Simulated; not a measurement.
**Strain and the band edges of ZnO**

What does a small strain do to the gap and valleys of ZnO? The cell was relaxed beforehand at this level; its volume lies 0.6 % under that of the starting entry.

Method: DFT PBEsol, scalar-relativistic, plane waves, PAW; PAW set soft_1.

## 1. The structure

Symmetry: P4_2/mnm, No. 136, tetragonal system. The conventional cell has a = 5.515 Å, b = 5.515 Å, c = 3.242 Å, α = 90.00°, β = 90.00°, γ = 90.00°. Zn has 4 O at 1.94 to 2.01 Å nearest. Nearest to O lie 4 Zn at 1.94 to 2.01 Å. Farther neighbours and most contacts between anions are not listed.

## 2. Tight relaxation

The runs that follow take small differences, which need a base closer to rest than an ordinary relaxation gives.

Input file input.yaml:

```yaml
crystal:
  lattice:
    - [5.5150930765, 0.0, 0.0]
    - [0.0, 5.5150930765, 0.0]
    - [0.0, 0.0, 3.2419469958]
  atoms:
    - { symbol: Zn, position: [0.1820363828, 0.1820363828, 0.5] }
    - { symbol: Zn, position: [0.8179636172, 0.8179636172, 0.5] }
    - { symbol: Zn, position: [0.6820363828, 0.3179636172, 0.0] }
    - { symbol: Zn, position: [0.3179636172, 0.6820363828, 0.0] }
    - { symbol: O, position: [0.8180455459, 0.1819544541, 0.5] }
    - { symbol: O, position: [0.1819544541, 0.8180455459, 0.5] }
    - { symbol: O, position: [0.6819544541, 0.6819544541, 0.0] }
    - { symbol: O, position: [0.3180455459, 0.3180455459, 0.0] }
kpoints:
  mp_grid: { grid: [4, 4, 8] }
hamiltonian:
  xc: pbesol
  pseudopotentials: { kind: paw, paw: { folder: soft_1 }, xc_functional: pbe }
scf:
  occupations: { method: fixed }
output:
  forces: true
  stress: true
  eigenvalues: true
basis:
  ecutwfc: 600.0
relax:
  adjacent_minimum: "off"
  f_tol: 0.001
  max_steps: 60
  cell: { stress_tol: 0.01 }
```

The run is started by

```bash
> dft run input.yaml --threads 4 --pin off --max-ram 16384MiB --backend cpu --events-out ev --progress --plain --runs-dir out
```

Numbers of over 12 decimals in the logs are rounded to 6 here.

The log of the run:

```text
Engine: dft, aarch64-unknown-linux-gnu
Pseudopotentials: kind: paw
Pseudopotential: Zn, paw, valence charge 12, recommended cutoff 420 eV (normal), soft_1/Zn.paw
Pseudopotential: O, paw, valence charge 6, recommended cutoff 420 eV (normal), soft_1/O.paw
Functional definition: PBEsol
  exchange = pbesol_x
  correlation = pbesol_c
Crystal: 8 atoms, lattice volume = 98.608 Å³
[...]
- [0, 5.517157, 0]
    - [0, 0, 3.240609]
  atoms:
    - { symbol: Zn, position: [0.181938, 0.181938, 0.5] }
    - { symbol: Zn, position: [0.818062, 0.818062, 0.5] }
    - { symbol: Zn, position: [0.681938, 0.318062, 0] }
    - { symbol: Zn, position: [0.318062, 0.681938, 0] }
    - { symbol: O, position: [0.818154, 0.181846, 0.5] }
    - { symbol: O, position: [0.181846, 0.818154, 0.5] }
    - { symbol: O, position: [0.681846, 0.681846, 0] }
    - { symbol: O, position: [0.318154, 0.318154, 0] }
[key lines of the parts left out:]
SCF converged after 6 iterations
Free energy (F): -15368.314582 eV
Fermi energy:    6.676222 eV
P = ⅓ Tr σ = 0.0010 GPa (0.010 kbar)
```

Elapsed: 13 s, on 4 threads of Arm Neoverse V2, shared host; peak memory 0.59 GiB; 50 s of CPU time.

Little changed from the start: no atom moved by 0.005 Å and no cell edge by 0.1 %.

Numbers from this step:

```
free energy                         : -15368.3146 eV
pressure                            : 9.56e-4 GPa
energy per atom                     : -1921.0393 eV
volume per atom                     : 12.33 Å³/atom
VBM k                               : 0, 0, 0
CBM k                               : 0, 0, 0
gap on the ground-state mesh        : 0.7007 eV
direct gap on the ground-state mesh : 0.7007 eV
```

## 3. Effective masses

Central differences along 13 directions give the curvature at each extremum. Two step lengths are used, which the caption names.

Input file input.yaml:

```yaml
crystal:
  lattice:
    - [5.5171567181, 0.0, 0.0]
    - [0.0, 5.5171567181, 0.0]
    - [0.0, 0.0, 3.2406092381]
  atoms:
    - { symbol: Zn, position: [0.1819376751, 0.1819376751, 0.5] }
    - { symbol: Zn, position: [0.8180623249, 0.8180623249, 0.5] }
    - { symbol: Zn, position: [0.6819376751, 0.3180623249, 0.0] }
    - { symbol: Zn, position: [0.3180623249, 0.6819376751, 0.0] }
    - { symbol: O, position: [0.818154031, 0.181845969, 0.5] }
    - { symbol: O, position: [0.181845969, 0.818154031, 0.5] }
    - { symbol: O, position: [0.681845969, 0.681845969, 0.0] }
    - { symbol: O, position: [0.318154031, 0.318154031, 0.0] }
kpoints:
  mp_grid: { grid: [4, 4, 8] }
hamiltonian:
  xc: pbesol
  pseudopotentials: { kind: paw, paw: { folder: soft_1 }, xc_functional: pbe }
scf:
  occupations: { method: gaussian, width: 0.01 }
  n_extra_bands: 14
output:
  eigenvalues: true
  eigenstates:
    kpoints:
      - [0.0, 0.0, 0.0]
      - [0.007024662, 0.0, 0.0]
      - [0.0, 0.007024662, 0.0]
      - [0.0, 0.0, 0.004126072]
      - [0.004967186, 0.004967186, 0.0]
      - [0.004967186, -0.004967186, 0.0]
      - [0.004967186, 0.0, 0.002917573]
      - [0.004967186, 0.0, -0.002917573]
      [... 98 more points cut here ...]
basis:
  ecutwfc: 600.0
checkpoint:
  read: start.run
  write: ck
  compress: false
  write_wavefunctions: false
  write_every: 100000
```

The log of the run:

```text
Warning: checkpoint.read: basis.xc_grid differs: saved 2, current 1 (points along each axis for each point of the dense box; where the key is left out runs that use forces, runs that use the stress, dielectric runs by a finite field, finite-displacement phonons, runs of phonons.displacement_patterns under a GGA or a meta-GGA, phonons by method: dfpt, dielectric runs by the response, runs on support functions, runs on [...]
[...]
--- Band table (eV; the first three rows and the last of 30) ---
  k-point 0: bands = [... 32 lower, 6.1801, 6.4722, 6.4722, 6.6762, 7.3769, 11.8850, 11.8850, 13.4881, ... 10 higher]
  k-point 1: bands = [... 32 lower, 5.9754, 6.1076, 6.3690, 6.3690, 8.2342, 12.3239, 12.3239, 13.9075, ... 10 higher]
  k-point 2: bands = [... 32 lower, 5.2386, 5.8731, 6.0682, 6.0682, 9.5039, 13.3161, 13.3161, 14.0028, ... 10 higher]
  k-point 29: bands = [... 32 lower, 5.2612, 5.2612, 5.3088, 5.3088, 12.0589, 12.0589, 12.5421, 12.5421, ... 10 higher]
[key lines of the parts left out:]
SCF converged after 3 iterations
Free energy (F): -15368.314608 eV
Fermi energy:    7.026566 eV
```

The job ended after 11 s (4 threads; peak memory 0.71 GiB; 43 s of CPU time).

This step gave:

| Item | Value |
| --- | --- |
| gap | 0.7007 eV |
| least direct gap at the extrema | 0.7007 eV |

Principal masses from central differences at 0.008 and 0.03 1/Å; none where several bands meet, where no mass tensor could be fitted or where the gap at the point is too small for a parabola. Band extrema:

```csv
band,point,k1,k2,k3,valleys in the zone,degeneracy,E - E_VBM (eV),direct gap there (eV),m1 (m_e),m2 (m_e),m3 (m_e),DOS mass of one valley (m_e),conductivity mass (m_e),non-parabolicity (1/eV)
conduction,Γ,0,0,0,1,1,0.7007,0.7007,0.128,0.164,0.164,0.151,0.15,-
valence,Γ,0,0,0,1,1,0,0.7007,0.14,2.43,2.43,0.938,0.376,-
```

The refined gap is 0.701 eV, within a few meV of the value on the ground-state mesh.

## 4. Strained cell: uniform, +0.5 %

Uniform scaling of the cell gives the volume potentials and the stiffness against it.

The cell differs from the one that the last finished run ended in (a 5.517 → 5.545 Å, b 5.517 → 5.545 Å, c 3.241 → 3.257 Å).

Input file input.yaml:

```yaml
crystal:
  lattice:
    - [5.5447425017, 0.0, 0.0]
    - [0.0, 5.5447425017, 0.0]
    - [0.0, 0.0, 3.2568122843]
  atoms:
    - { symbol: Zn, position: [0.1819376751, 0.1819376751, 0.5] }
    - { symbol: Zn, position: [0.8180623249, 0.8180623249, 0.5] }
    - { symbol: Zn, position: [0.6819376751, 0.3180623249, 0.0] }
    - { symbol: Zn, position: [0.3180623249, 0.6819376751, 0.0] }
    - { symbol: O, position: [0.818154031, 0.181845969, 0.5] }
    - { symbol: O, position: [0.181845969, 0.818154031, 0.5] }
    - { symbol: O, position: [0.681845969, 0.681845969, 0.0] }
    - { symbol: O, position: [0.318154031, 0.318154031, 0.0] }
kpoints:
  mp_grid: { grid: [4, 4, 6] }
hamiltonian:
  xc: pbesol
  pseudopotentials: { kind: paw, paw: { folder: soft_1 }, xc_functional: pbe }
scf:
  occupations: { method: gaussian, width: 0.01 }
  n_extra_bands: 9
output:
  forces: true
  stress: true
  eigenvalues: true
  eigenstates: { kpoints: [[0.0, 0.0, 0.0], [0.0, 0.0, 0.0]] }
  write_potential: true
  volumetric_format: npy
basis:
  ecutwfc: 600.0
relax:
  adjacent_minimum: "off"
  f_tol: 0.002
  max_steps: 30
```

The log of the run:

```text
[...]
atoms:
    - { symbol: Zn, position: [0.181820, 0.181820, 0.500000] }
    - { symbol: Zn, position: [0.818180, 0.818180, 0.500000] }
    - { symbol: Zn, position: [0.681820, 0.318180, 0.0] }
    - { symbol: Zn, position: [0.318180, 0.681820, 0.0] }
    - { symbol: O, position: [0.818188, 0.181812, 0.500000] }
    - { symbol: O, position: [0.181812, 0.818188, 0.500000] }
    - { symbol: O, position: [0.681812, 0.681812, 0.0] }
    - { symbol: O, position: [0.318188, 0.318188, 0.0] }
[key lines of the parts left out:]
SCF converged after 5 iterations
Free energy (F): -15368.303634 eV
Fermi energy:    6.798898 eV
P = ⅓ Tr σ = -1.9910 GPa (-19.910 kbar)
```

Run time: 8.9 s. Hardware: 4 threads; peak memory 0.57 GiB.

No atom moved by 0.005 Å in the relaxation.

A gap read on the k-mesh alone can miss the band edges.

From the run's Fermi level; bands 1 to 36 are filled. Levels at the listed points:

```csv
k1,k2,k3,band 34 (eV),band 35 (eV),band 36 (eV),band 37 (eV),band 38 (eV),band 39 (eV)
0,0,0,-0.5374,-0.5374,-0.3437,0.3437,4.811,4.811
0,0,0,-0.5374,-0.5374,-0.3437,0.3437,4.811,4.811
```

The pressure is -1.99 GPa.

## 5. Strained cell: uniform, -0.5 %

The same strain reversed: the difference of the two runs gives the linear term.

The cell differs from the one that the last finished run ended in (a 5.545 → 5.490 Å, b 5.545 → 5.490 Å, c 3.257 → 3.224 Å).

input.yaml: that of step 4 with these lines changed.

```diff
@@ -2,5 +2,5 @@
   lattice:
-    - [5.5447425017, 0.0, 0.0]
-    - [0.0, 5.5447425017, 0.0]
-    - [0.0, 0.0, 3.2568122843]
+    - [5.4895709345, 0.0, 0.0]
+    - [0.0, 5.4895709345, 0.0]
+    - [0.0, 0.0, 3.224406192]
   atoms:
```

The log of the run:

```text
[...]
Crystal: 8 atoms, lattice volume = 97.169 Å³
Basis set: ecut = 600 eV, 3233 PW (Γ), exchange–correlation on 90×90×54 points (8 copies of the dense FFT grid, shifted against one another)
Bands: 45, of which v1, the nominal top of the filled ones, is band 36 counted from 1 (35 counted from 0)
Symmetry: 16 space group operations
[...]
atoms:
    - { symbol: Zn, position: [0.182031, 0.182031, 0.5] }
    - { symbol: Zn, position: [0.817969, 0.817969, 0.5] }
    - { symbol: Zn, position: [0.682031, 0.317969, 0] }
    - { symbol: Zn, position: [0.317969, 0.682031, 0] }
    - { symbol: O, position: [0.818091, 0.181909, 0.5] }
    - { symbol: O, position: [0.181909, 0.818091, 0.5] }
    - { symbol: O, position: [0.681909, 0.681909, 0] }
    - { symbol: O, position: [0.318091, 0.318091, 0] }
[key lines of the parts left out:]
SCF converged after 4 iterations
Free energy (F): -15368.303279 eV
Fermi energy:    7.260492 eV
P = ⅓ Tr σ = 2.1409 GPa (21.409 kbar)
```

Elapsed: 8.6 s, on 4 threads; peak memory 0.56 GiB; 33 s of CPU time.

Hardly anything moved in the relaxation; the energy changed by under 0.2 meV an atom.

From the run's Fermi level; bands 1 to 36 are filled. Levels at the listed points:

```csv
k1,k2,k3,band 34 (eV),band 35 (eV),band 36 (eV),band 37 (eV),band 38 (eV),band 39 (eV)
0,0,0,-0.5715,-0.5715,-0.3562,0.3562,4.905,4.905
0,0,0,-0.5715,-0.5715,-0.3562,0.3562,4.905,4.905
```

The pressure is 2.14 GPa.

## 6. Strained cell: along x, +0.5 %

A stretch along x gives the potentials and stresses for that axis.

The cell differs from the one that the last finished run ended in (a 5.490 → 5.545 Å, b 5.490 → 5.517 Å, c 3.224 → 3.241 Å).

input.yaml: that of step 5 with these lines changed.

```diff
@@ -2,5 +2,5 @@
   lattice:
-    - [5.4895709345, 0.0, 0.0]
-    - [0.0, 5.4895709345, 0.0]
-    - [0.0, 0.0, 3.224406192]
+    - [5.5447425017, 0.0, 0.0]
+    - [0.0, 5.5171567181, 0.0]
+    - [0.0, 0.0, 3.2406092381]
   atoms:
```

The log of the run:

```text
[...]
Crystal: 8 atoms, lattice volume = 99.134 Å³
Basis set: ecut = 600 eV, 3301 PW (Γ), exchange–correlation on 90×90×54 points (8 copies of the dense FFT grid, shifted against one another)
Bands: 45, of which v1, the nominal top of the filled ones, is band 36 counted from 1 (35 counted from 0)
Symmetry: 8 space group operations
[...]
atoms:
    - { symbol: Zn, position: [0.181742, 0.181685, 0.5] }
    - { symbol: Zn, position: [0.818258, 0.818315, 0.5] }
    - { symbol: Zn, position: [0.681742, 0.318315, 0.0] }
    - { symbol: Zn, position: [0.318258, 0.681685, 0.0] }
    - { symbol: O, position: [0.819332, 0.182684, 0.5] }
    - { symbol: O, position: [0.180668, 0.817316, 0.5] }
    - { symbol: O, position: [0.680668, 0.682684, 0.0] }
    - { symbol: O, position: [0.319332, 0.317316, 0.0] }
[key lines of the parts left out:]
SCF converged after 4 iterations
Free energy (F): -15368.311788 eV
Fermi energy:    6.954456 eV
P = ⅓ Tr σ = -0.6306 GPa (-6.306 kbar)
```

Run time: 16 s. Hardware: 4 threads; peak memory 0.62 GiB; 60 s of CPU time.

Relaxation path:

```csv
step,energy less that of the first step (eV),largest force component (eV/Å)
1,0.0000,0.0421
2,-0.0002,0.0330
3,-0.0006,0.0010
4,-0.0006,0.0010
```

Forces are held to the 8 operations that the run works with; a distortion that breaks them can't arise in this run.

Final coordinates:

```xyz
8
Lattice="5.5447 0.0000 0.0000 0.0000 5.5172 0.0000 0.0000 0.0000 3.2406" Properties=species:S:1:pos:R:3 pbc="T T T"
Zn    1.0077    1.0024    1.6203
Zn    4.5370    4.5148    1.6203
Zn    3.7801    1.7562    0.0000
Zn    1.7647    3.7610    0.0000
O     4.5430    1.0079    1.6203
O     1.0018    4.5093    1.6203
O     3.7741    3.7665    0.0000
O     1.7706    1.7507    0.0000
```

From the run's Fermi level; bands 1 to 36 are filled. Levels at the listed points:

```csv
k1,k2,k3,band 34 (eV),band 35 (eV),band 36 (eV),band 37 (eV),band 38 (eV),band 39 (eV)
0,0,0,-0.5561,-0.5533,-0.3456,0.3456,4.829,4.858
0,0,0,-0.5561,-0.5533,-0.3456,0.3456,4.829,4.858
```

## 7. Strained cell: along x, -0.5 %

The opposite sign, so that central differences cancel the even orders.

The cell differs from the one that the last finished run ended in (a 5.545 → 5.490 Å).

input.yaml: that of step 6 with these lines changed.

```diff
@@ -2,3 +2,3 @@
   lattice:
-    - [5.5447425017, 0.0, 0.0]
+    - [5.4895709345, 0.0, 0.0]
     - [0.0, 5.5171567181, 0.0]
```

The log of the run:

```text
[...]
Crystal: 8 atoms, lattice volume = 98.148 Å³
Basis set: ecut = 600 eV, 3275 PW (Γ), exchange–correlation on 90×90×54 points (8 copies of the dense FFT grid, shifted against one another)
Bands: 45, of which v1, the nominal top of the filled ones, is band 36 counted from 1 (35 counted from 0)
Symmetry: 8 space group operations
[...]
atoms:
    - { symbol: Zn, position: [0.182106, 0.182114, 0.5] }
    - { symbol: Zn, position: [0.817894, 0.817886, 0.5] }
    - { symbol: Zn, position: [0.682106, 0.317886, 0] }
    - { symbol: Zn, position: [0.317894, 0.682114, 0] }
    - { symbol: O, position: [0.816931, 0.181138, 0.5] }
    - { symbol: O, position: [0.183069, 0.818862, 0.5] }
    - { symbol: O, position: [0.683069, 0.681138, -1.1501604692988684e-19] }
    - { symbol: O, position: [0.316931, 0.318862, 1.1501604692988684e-19] }
[key lines of the parts left out:]
SCF converged after 4 iterations
Free energy (F): -15368.311840 eV
Fermi energy:    7.100307 eV
P = ⅓ Tr σ = 0.6403 GPa (6.403 kbar)
```

Elapsed: 15 s, on 4 threads; peak memory 0.61 GiB.

Relaxation path:

```csv
step,energy less that of the first step (eV),largest force component (eV/Å)
1,0.0000,0.0484
2,-0.0003,0.0370
3,-0.0007,0.0011
4,-0.0007,0.0011
```

The run keeps the 8 symmetry operations that it works with, so distortions that break them were not tested.

Final coordinates:

```xyz
8
Lattice="5.4896 0.0000 0.0000 0.0000 5.5172 0.0000 0.0000 0.0000 3.2406" Properties=species:S:1:pos:R:3 pbc="T T T"
Zn    0.9997    1.0048    1.6203
Zn    4.4899    4.5124    1.6203
Zn    3.7445    1.7538    0.0000
Zn    1.7451    3.7633    0.0000
O     4.4846    0.9994    1.6203
O     1.0050    4.5178    1.6203
O     3.7498    3.7579    0.0000
O     1.7398    1.7592    0.0000
```

From the run's Fermi level; bands 1 to 36 are filled. Levels at the listed points:

```csv
k1,k2,k3,band 34 (eV),band 35 (eV),band 36 (eV),band 37 (eV),band 38 (eV),band 39 (eV)
0,0,0,-0.5557,-0.5527,-0.3545,0.3545,4.858,4.886
0,0,0,-0.5557,-0.5527,-0.3545,0.3545,4.858,4.886
```

First to last step the energy falls by 0.001 eV; the largest move, 0.008 Å, is that of O5 and 3 other atoms alike.

(Continued in part 2 of 2.)

[Launcher and loader lines and one remark on files are left out of these logs.]

[Logs are printed without paths, hosts, clocks, repeated set-up lines and the standing remarks that a program may print on its own settings, such as how far it seeks lower states.]

[Hosts, paths, dates, database ids (printed as entryN), source tags and the programs' standing remarks are cut or masked in the printed files.]
